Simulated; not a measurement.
## MnS (Browneite) in F-43m, not its usual structure: which magnetic order is lowest

A self-consistent run ends on one state, which hangs on the start. Several orders of MnS (Browneite) in F-43m, not its usual structure are therefore started and their energies compared.

Main program and level: unnamed code; PBEsol with U = 4 eV on Mn d; plane-wave spin-polarised DFT, collinear, default PAW files, self-consistent single point.

### Step 1. The starting structure

Symmetry: F-43m, No. 216, cubic system. Conventional cell: a = 5.600 Å, b = 5.600 Å, c = 5.600 Å, α = 90.00°, β = 90.00°, γ = 90.00°. Nearest to Mn lie 4 S at 2.42 Å. Nearest to S lie 4 Mn at 2.42 Å. Farther neighbours and most contacts between anions are not listed.

### Step 2. Run 1 (ferro +)

The first start has every moment pointing the same way.

Contents of input.yaml:

```yaml
crystal:
  lattice:
    - [0.0, 2.8, 2.8]
    - [2.8, 0.0, 2.8]
    - [2.8, 2.8, 0.0]
  atoms:
    - { symbol: Mn, position: [0.0, 0.0, 0.0], spin: 4.5 }
    - { symbol: S, position: [0.25, 0.25, 0.25] }
magnetization:
  spin_polarized: true
kpoints:
  mp_grid: { grid: [10, 10, 10] }
hamiltonian:
  xc: pbesol
  hubbard:
    sites: [{ species: Mn, l: d, u_eff: 4.0 }]
    projectors: ortho-atomic
scf:
  occupations: { method: fermi_dirac, width: 0.02 }
checkpoint:
  write: ground.run
  compress: false
  write_wavefunctions: false
  write_every: 100000
```

Launch:

```sh
$ dft run input.yaml --threads 4 --pin off --max-ram 8192MiB --backend cpu --events-out ev --progress --plain --runs-dir out
```

Planned after this: order 2, typed as antiferro q=(0,1/2,1/2) +−; start 3: antiferro q=(0,0,1/2) +−; run 4 (ferro +); energies of the orders; do the couplings give these energies?. Settings of the main run: cutoff 420 eV, 10×10×10 k-mesh, Fermi-Dirac occupations, smearing width 0.02 eV, start orbitals atoms, PAW set soft 2.

What does the calculation give for the largest site moment in that state?

Of the runs that finished, the antiferromagnetic state from the start «antiferro q=(0,1/2,1/2) +−» lies lowest, with moments up to 4.27 μB, 23 meV a magnetic atom below the next, another antiferromagnetic state. The moments on Mn change by no more than 2 % between the orders, so they keep their size. A coupling run on the lowest state with moments reads a negative rotation (-4.3 meV a cell at q = (-0.50, 0.40, -0.10) of its cell, a point of a coarse mesh), so another order, collinear or not, may lie lower; for orders in the ranking the self-consistent energies outweigh this reading.

```
lowest state found                : antiferromagnetic (started as antiferro q=(0,1/2,1/2) +−)
largest site moment in that state : 4.27 μB
net moment a cell in that state   : 0 μB
next state                        : antiferromagnetic, 23.2 meV a magnetic atom higher
```

The couplings rank the orders as the self-consistent runs do; the largest miss is 9.47 meV, on an order at 100 meV.

Measured cost of this study's runs, whether or not they are used above (PBEsol+U, spin-polarised, MnS, cutoff 420 eV), all on 4 threads of Arm Neoverse V2, shared host:

| run | atoms | k-mesh | runs | wall time |
| --- | --- | --- | --- | --- |
| SCF | 2 | 10×10×10 | 2 | 1.6 to 6.9 s each |
| SCF | 4 | 10×5×10 | 1 | 6.4 s |
| SCF | 4 | 10×10×5 | 1 | 19 s |
| SCF, exchange couplings and bands, from a saved state | 4 | 10×5×10 | 1 | 3.7 min |

Each time is that of one step. Some steps read the files of earlier runs, which need not all be listed here.

[Logs and program files are shortened in this print: banners, set-up blocks, solver, clock and traceback lines can be left out without a mark of their own.]

[Logs are printed without paths, hosts, clocks, repeated set-up lines and the standing remarks that a program may print on its own settings, such as how far it seeks lower states.]

[Hosts, paths, dates, database ids (printed as entryN), source tags and the programs' standing remarks are cut or masked in the printed files.]

[Where a cell is said to come from a database of computed structures, the database is the Materials Project.]
